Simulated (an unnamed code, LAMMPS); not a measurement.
# Amorphous 64SiO2-25Y2O3-11Al2O3 (mol %) (164 atoms): from LDA to hybrid functionals

Wanted: a ladder of functionals for amorphous 64SiO2-25Y2O3-11Al2O3 (mol %) (164 atoms) at one geometry.

Calculated with the unnamed code; Kohn-Sham DFT, PBE, PAW (set soft_2), plane waves.

### Step 1. The starting structure

The cell holds 164 atoms: 28 Si, 22 Y, 10 Al and 104 O. Cell: a = 13.034 Å, b = 13.034 Å, c = 13.034 Å, α = 90.0°, β = 90.0°, γ = 90.0°. 164 atoms (28 Si, 22 Er, 10 Al, 104 O) placed at random at 4.5 g/cm³, melted at 5000 K for 10 ps at fixed volume with the Morse and Coulomb pair potential with partial charges (Pedone, Malavasi, Menziani, Cormack and Segre, J. Phys. Chem. B 110, 11780 (2006)). Quenched from 5000 K to 300 K at 1000 K/ps and fixed volume, held 10 ps at zero pressure, then minimised at fixed cell. Then Er was replaced by Y and the cell scaled by 1.01 (the potential has no terms for the new elements, so the cell is a start for a DFT relaxation).

What the set-up can't give: The quench rate of 1000 K/ps far exceeds what a furnace or splat quench reaches, so expect more defects and frozen-in strain than in a real sample. The starting topology of bonds comes from the classical model, and needn't be the one that DFT or experiment would give. Sampling is at Γ alone, for a cell whose shortest periodic width is 13 Å.

### Step 2. The classical run that made the cell

A classical potential makes the cell.

This step: classical MD, Morse and Coulomb pair potential with partial charges (Pedone, Malavasi, Menziani, Cormack and Segre, J. Phys. Chem. B 110, 11780 (2006)) (LAMMPS 22 Jul 2025 - Update 4).

in.lmp

```
# melt-quench of Si28Er22Al10O104
units metal
atom_style charge
boundary p p p
region box block 0 13.3129 0 13.3129 0 13.3129
create_box 4 box
mass 1 28.0850   # Si
mass 2 167.2590   # Er
mass 3 26.9815   # Al
mass 4 15.9990   # O
create_atoms 1 random 28 422297 NULL overlap 1.5 maxtry 2000
create_atoms 2 random 22 422304 NULL overlap 1.5 maxtry 2000
create_atoms 3 random 10 422311 NULL overlap 1.5 maxtry 2000
create_atoms 4 random 104 422318 NULL overlap 1.5 maxtry 2000
pair_style hybrid/overlay pedone 5.5 coul/long 8.0
pair_coeff * * coul/long
pair_coeff 1 4 pedone 0.340554 2.006700 2.100000 1   # Si-O
pair_coeff 2 4 pedone 0.040448 2.294078 2.837722 3   # Er-O
pair_coeff 3 4 pedone 0.361581 1.900442 2.164818 0.9   # Al-O
pair_coeff 4 4 pedone 0.042395 1.379316 3.618701 22   # O-O
set type 1 charge 2.4
set type 2 charge 1.8
set type 3 charge 1.8
set type 4 charge -1.2
kspace_style pppm 1.0e-4
neigh_modify delay 0 every 1 check yes
thermo_style custom step time temp pe press density
thermo_modify norm yes
timestep 0.002
thermo 100
min_style cg
minimize 1e-4 1e-4 200 2000
reset_timestep 0
velocity all create 5000 422298 mom yes dist gaussian
# [... 14 lines left out ...]
thermo 1666
fix md all npt temp 300 300 0.2 iso 0 0 2
run 5000 post no
unfix md
thermo 100
min_style cg
minimize 0 1e-3 2000 20000
write_dump all custom glass.dump id type xs ys zs modify sort id
```

Run with:

```
$ lmp -in in.lmp -log none -nocite
```

Numbers of over 12 decimals in the logs are rounded to 6 here.

Log:

```text
LAMMPS (22 Jul 2025 - Update 4)
Created orthogonal box = (0 0 0) to (13.3129 13.3129 13.3129)
Created 28 atoms
Created 22 atoms
Created 10 atoms
Created 104 atoms
PPPM initialization ...
  G vector (1/distance) = 0.38455075
  grid = 15 15 15
  estimated relative force accuracy = 5.1709142e-05
   Step          Time           Temp          PotEng         Press         Density
         0   0              0             -3.7964293      609466.98      4.5039826
       100   0.2            0             -14.579017     -18439.179      4.5039826
Minimization stats:
  Stopping criterion = energy tolerance
  Energy initial, next-to-last, final =
     -3.79642929560186  -14.5775686236458  -14.5790173323211
  Force two-norm initial, final = 370.08972 3.5587607
  Iterations, force evaluations = 100 131
   Step          Time           Temp          PotEng         Press         Density
         0   0              5000          -14.579017      29250.383      4.5039826
       500   1              2450.8356     -14.350148      11299.317      4.5039826
      1000   2              2180.6015     -14.40556      -16603.802      4.5039826
[... 3 lines left out ...]
      2499   4.998          5077.0026     -13.871997      31292.671      4.5039826
      3332   6.664          4813.7845     -13.903125      40450.44       4.5039826
      4165   8.33           4918.8842     -13.86584       41466.66       4.5039826
      4998   9.996          5335.597      -13.965423      53756.45       4.5039826
      5831   11.662         5400.9054     -13.888194      62330.195      4.5039826
[... 1 line left out ...]
   Step          Time           Temp          PotEng         Press         Density
[... 12 lines left out ...]
   Step          Time           Temp          PotEng         Press         Density
[... 3 lines left out ...]
     13328   26.656         315.17733     -14.7165       -2702.5757      4.9548165
     13350   26.7           288.36321     -14.712277     -710.98504      4.9449204
   Step          Time           Temp          PotEng         Press         Density
     13350   26.7           288.36321     -14.712276     -709.7728       4.9449204
     13369   26.738         288.36321     -14.753353     -6201.9687      4.9449204
Minimization stats:
  Stopping criterion = linesearch alpha is zero
  Energy initial, next-to-last, final =
     -14.7122755417049  -14.7533530011841  -14.7533530011841
  Force two-norm initial, final = 16.177423 0.68589053
  Iterations, force evaluations = 19 69
```

### Step 3. Plane-wave single point

The first run fixes the reference, at a cutoff of 420 eV.

input.yaml

```yaml
crystal:
  lattice:
    - [13.03386, 0.0, 0.0]
    - [0.0, 13.03386, 0.0]
    - [0.0, 0.0, 13.03386]
  atoms:
    - { symbol: Si, position: [0.73372, 0.19079, 0.83055] }
    - { symbol: Si, position: [0.96764, 0.32004, 0.13888] }
    - { symbol: Si, position: [0.42131, 0.03568, 0.99508] }
    - { symbol: Si, position: [0.95065, 0.07911, 0.8045] }
    - { symbol: Si, position: [0.61531, 0.27144, 0.64915] }
    - { symbol: Si, position: [0.14386, 0.44878, 0.91471] }
    - { symbol: Si, position: [0.95028, 0.3355, 0.65898] }
    - { symbol: Si, position: [0.27544, 0.68624, 0.28305] }
    - { symbol: Si, position: [0.21835, 0.9033, 0.952] }
    - { symbol: Si, position: [0.56559, 0.92031, 0.15308] }
    - { symbol: Si, position: [0.41382, 0.25558, 0.09855] }
    - { symbol: Si, position: [0.70856, 0.94771, 0.34256] }
    - { symbol: Si, position: [0.88853, 0.33807, 0.35658] }
    - { symbol: Si, position: [0.51122, 0.72121, 0.26984] }
    - { symbol: Si, position: [0.49081, 0.1793, 0.31847] }
    - { symbol: Si, position: [0.37612, 0.60159, 0.65138] }
    - { symbol: Si, position: [0.56739, 0.46317, 0.34045] }
    - { symbol: Si, position: [0.35998, 0.8262, 0.64393] }
    - { symbol: Si, position: [0.60691, 0.98654, 0.84026] }
    - { symbol: Si, position: [0.93274, 0.38523, 0.8954] }
    - { symbol: Si, position: [0.21421, 0.16414, 0.17458] }
    - { symbol: Si, position: [0.86854, 0.87008, 0.57963] }
    - { symbol: Si, position: [0.33913, 0.07442, 0.46413] }
    - { symbol: Si, position: [0.99745, 0.76947, 0.41471] }
    - { symbol: Si, position: [0.77811, 0.53832, 0.43785] }
    - { symbol: Si, position: [0.16581, 0.49456, 0.37706] }
    - { symbol: Si, position: [0.75211, 0.3232, 0.03601] }
    - { symbol: Si, position: [0.04493, 0.01884, 0.59431] }
    - { symbol: "Y", position: [0.34821, 0.20667, 0.66379] }
    - { symbol: "Y", position: [0.20877, 0.4089, 0.6624] }
    - { symbol: "Y", position: [0.82343, 0.94525, 0.17191] }
    - { symbol: "Y", position: [0.14197, 0.27666, 0.46168] }
    [... 126 atom lines left out ...]
    - { symbol: O, position: [0.83856, 0.12901, 0.80593] }
    - { symbol: O, position: [0.80939, 0.02403, 0.34236] }
    - { symbol: O, position: [0.00969, 0.07147, 0.48902] }
    - { symbol: O, position: [0.26206, 0.56981, 0.6315] }
    - { symbol: O, position: [0.59221, 0.93611, 0.72927] }
    - { symbol: O, position: [0.83984, 0.60688, 0.35091] }
kpoints:
  mp_grid: { grid: [1, 1, 1] }
hamiltonian:
  xc: pbe
scf:
  occupations: { method: fermi_dirac, width: 0.05 }
output:
  forces: true
  stress: true
  populations: true
  dos:
    method: { smearing: { sigma: 0.08 } }
    de: 0.1
    projected: { site_lists: { Al: [Al], O: [O], Si: [Si], "Y": ["Y"] } }
  eigenvalues: true
  write_density: true
  write_potential: true
  volumetric_format: npy
```

Run with:

```
$ dft run input.yaml --threads 4 --pin off --max-ram 15872MiB --backend cpu --events-out ev --progress --plain --runs-dir out
```

Log:

```text
Engine: dft, aarch64-unknown-linux-gnu
Pseudopotentials: kind: paw
Pseudopotential: Si, paw, valence charge 4, recommended cutoff 420 eV (normal), Si.paw
Pseudopotential: Y, paw, valence charge 11, recommended cutoff 420 eV (normal), Y.paw
Pseudopotential: Al, paw, valence charge 3, recommended cutoff 420 eV (normal), Al.paw
Pseudopotential: O, paw, valence charge 6, recommended cutoff 420 eV (normal), O.paw
[... 5 lines on functional and potentials left out ...]
Crystal: 164 atoms, lattice volume = 2214.212 Å³
Basis set: ecut = 420 eV, 43387 PW (Γ), exchange–correlation on 180×180×180 points (8 copies of the dense FFT grid, shifted against one another)
Bands: 668, of which v1, the nominal top of the filled ones, is band 504 counted from 1 (503 counted from 0)
Symmetry: 1 space group operations
Space group: P1 (ITA 1), of the structure as read, at distance tolerance 1.3e-4 Å
k-points: 1
[... 9 lines on functional and potentials left out ...]
Initial density: superposition of atomic densities (neutral atoms: chi_scale 0, normalization atom), corrected by the library's trained network
Initial wavefunctions: pseudopotential atomic-orbital guess
Functional: x = pbe(κ = 0.804, μ = 0.219515), c = pbe(β = 0.066725)
SCF iter   1: F=—  HF=-167085.403044 eV  |F-HF|=—  |Δ(HF+E_count)|=         —  Δρ=2.59e-3  dr2=2.12e-1  ethr=1.77e-3  ⟨swp⟩=6.0  Hψ=2781  notcnv=0  defer=24
preconditioner: auto → Resta (q_TF=auto, 2.393 Å⁻¹)  ε∞=3.5  [insulator: Δε(μ)=3.099 eV  Ē_g=15.380 eV  σ=0.050 eV  W_gap=1.00  n_scr=484 (ndim 8)  ℏωp=24.5 eV  f_vac=0.088  D(μ)=0.00/eV (n_scr^D=0)  ε∞_Penn≈3.5]
SCF iter   2: F=—  HF=-167085.389944 eV  |F-HF|=—  |Δ(HF+E_count)|=   1.31e-2  Δρ=1.41e-3  dr2=4.86e-2  ethr=2.10e-5  ⟨swp⟩=2.0  Hψ=1251  notcnv=0  defer=117
SCF iter   3: F=—  HF=-167085.391570 eV  |F-HF|=—  |Δ(HF+E_count)|=   1.63e-3  Δρ=6.37e-4  dr2=1.36e-2  ethr=4.82e-6  ⟨swp⟩=2.0  Hψ=836  notcnv=0  defer=117
SCF iter   4: F=—  HF=-167085.391449 eV  |F-HF|=—  |Δ(HF+E_count)|=   1.22e-4  Δρ=2.07e-4  dr2=1.07e-3  ethr=1.35e-6  ⟨swp⟩=2.0  Hψ=837  notcnv=0  defer=117
SCF iter   5: F=—  HF=-167085.391631 eV  |F-HF|=—  |Δ(HF+E_count)|=   1.82e-4  Δρ=1.44e-4  dr2=4.01e-4  ethr=1.06e-7  ⟨swp⟩=2.0  Hψ=846  notcnv=0  defer=117
SCF iter   6: F=—  HF=-167085.391638 eV  |F-HF|=—  |Δ(HF+E_count)|=   7.01e-6  Δρ=4.23e-5  dr2=4.09e-5  ethr=3.98e-8  ⟨swp⟩=2.0  Hψ=846  notcnv=0  defer=117
SCF iter   7: F=—  HF=-167085.392829 eV  |F-HF|=—  |Δ(HF+E_count)|=   1.19e-3  Δρ=1.90e-5  dr2=7.53e-6  ethr=4.05e-9  ⟨swp⟩=2.0  Hψ=1162  notcnv=0  defer=160
SCF iter   8: F=—  HF=-167085.392833 eV  |F-HF|=—  |Δ(HF+E_count)|=   3.61e-6  Δρ=9.53e-6  dr2=1.91e-6  ethr=7.47e-10  ⟨swp⟩=2.0  Hψ=866  notcnv=0  defer=160
SCF iter   9: F=—  HF=-167085.392834 eV  |F-HF|=—  |Δ(HF+E_count)|=   1.03e-6  Δρ=2.64e-6  dr2=1.76e-7  ethr=1.89e-10  ⟨swp⟩=2.0  Hψ=837  notcnv=0  defer=160
SCF iter  10: F=-167085.392834 eV  HF=-167085.392834 eV  |F-HF|=1.33e-8  |Δ(HF+E_count)|=   1.80e-7  Δρ=1.86e-6  dr2=6.87e-8  ethr=9.92e-12  ⟨swp⟩=18.0  Hψ=5430  notcnv=0
SCF 1 converged in 10 iterations: F = -167085.392834 eV  dr2 = 6.87e-8
  greatest PAW one-centre occupation: 0.994 electrons in one spin orbital (limit 2), on the Y atom at site 29 (counted from 0), in its partial waves of l = 0
SCF converged after 10 iterations
Free energy (F): -167085.392834 eV
Harris-Foulkes:  -167085.392834 eV  (|F-HF|=1.33e-8)
Internal energy: -167085.392834 eV  (E = F + TS)
E sigma→0 (E₀):  -167085.392834 eV
Fermi energy:    7.653003 eV
--- Per-component energies (eV) ---
  E_band       = -4690.975257
  E_kinetic    = 26683.691539
  E_local      = -62905.814132  (includes V_loc(G=0)·N_el)
  E_nonlocal   = 6852.535954
  E_hartree    = 22821.918492
  E_xc         = -13530.689333
  E_vxc        = -15902.120545  (∫ρ·V_xc dr)
  E_paw        = -97692.514413  (= ΣΔE_a)
  E_vpaw       = -5063.357933  (= ΣTr[D̂ρ^β])
  E_aug_tail   = 0.262264  (compensation charges beyond the density's cutoff)
  E_ewald      = -49314.783206
  E_smearing   = -0.000000  (= −TS)
  E_closure    = 0.000000  (closes the sum)
  Σ components = -167085.392834   (vs F -167085.392834, Δ=0.00e0)
--- Forces (eV/Å), atoms counted from 1 ---
  atom   1  Si    -0.24162076    -0.43639941     0.17753139
  atom   2  Si     0.23345595    -1.03300729     0.10434186
  atom   3  Si     0.93996839    -0.28813765     0.67019094
  atom   4  Si     0.08296006    -0.52746180    -0.16268718
  atom   5  Si     0.19879178    -0.60324183     0.47550065
  atom   6  Si    -0.70389895    -0.41580128     0.01345348
  atom   7  Si     1.05447192     0.43927572     0.99251898
  atom   8  Si    -0.40385724     0.57425463    -0.29514813
  atom   9  Si     0.01010110    -0.30238331    -0.39365475
  atom  10  Si     0.21258666    -0.86780185     0.15036502
  atom  11  Si    -0.68549348    -1.48233421     1.16297708
  atom  12  Si     0.72278181    -0.31852495    -1.91192508
  atom  13  Si    -0.09438936     0.12298032    -1.53409988
  atom  14  Si    -0.41197024     1.07659038     0.57374476
[...]
atom 163  O     -0.45919881    -0.64981617    -1.04195177
  atom 164  O      0.17246274     0.47622552    -0.30703178
  max |Σ_I F_I| component: 2.12e-4 eV/Å
--- Stress (GPa, compression-positive) ---
        0.889524      -0.369728      -0.173103
       -0.369729       2.081588       1.008203
       -0.173097       1.008205      -0.814954
  P = ⅓ Tr σ = 0.7187 GPa (7.187 kbar)
--- Band table (eV) ---
  k-point 0: bands = ["-36.1564", "-36.1342", "-35.9578", "-35.8602", [... 652 levels ...], "14.2210", "14.2447", "14.2647", "14.3021", "14.3222", "14.3506", "14.3926", "14.3949", "14.4446", "14.4595", "14.4961", "14.5155"]
--- Löwdin populations: 164 sites ---
  site symbol       q [e]
     0     Si      2.2241
     1     Si      2.2801
     2     Si      2.2175
[...]
163      O      6.7782
  spilling = 0.008673 (of n_electrons = 1008.000000)
```

It took 99 s on 4 threads of Arm Neoverse V1, shared host; peak memory 3.8 GiB; 6.4 min of CPU time.

The run gave:

```
free energy                                      : -167085.3928 eV
free energy per atom                             : -1018.8134 eV/atom
SCF cycles                                       : 10
pressure                                         : 0.7187 GPa
r.m.s. force component                           : 0.7427 eV/Å
longest force                                    : 3.115 eV/Å
Fermi energy                                     : 7.653 eV
gap (highest filled to lowest empty level) : 2.903 eV
spilling of the projection                       : 0.008673
```

The r.m.s. force component of 0.74 eV/Å and the pressure of 0.72 GPa set the scale for the differences below.

(Continued in part 2 of 3.)

[Logs are printed without paths, hosts, clocks, repeated set-up lines and the standing remarks that a program may print on its own settings, such as how far it seeks lower states.]

[Hosts, paths, dates, database ids (printed as entryN), source tags and the programs' standing remarks are cut or masked in the printed files.]
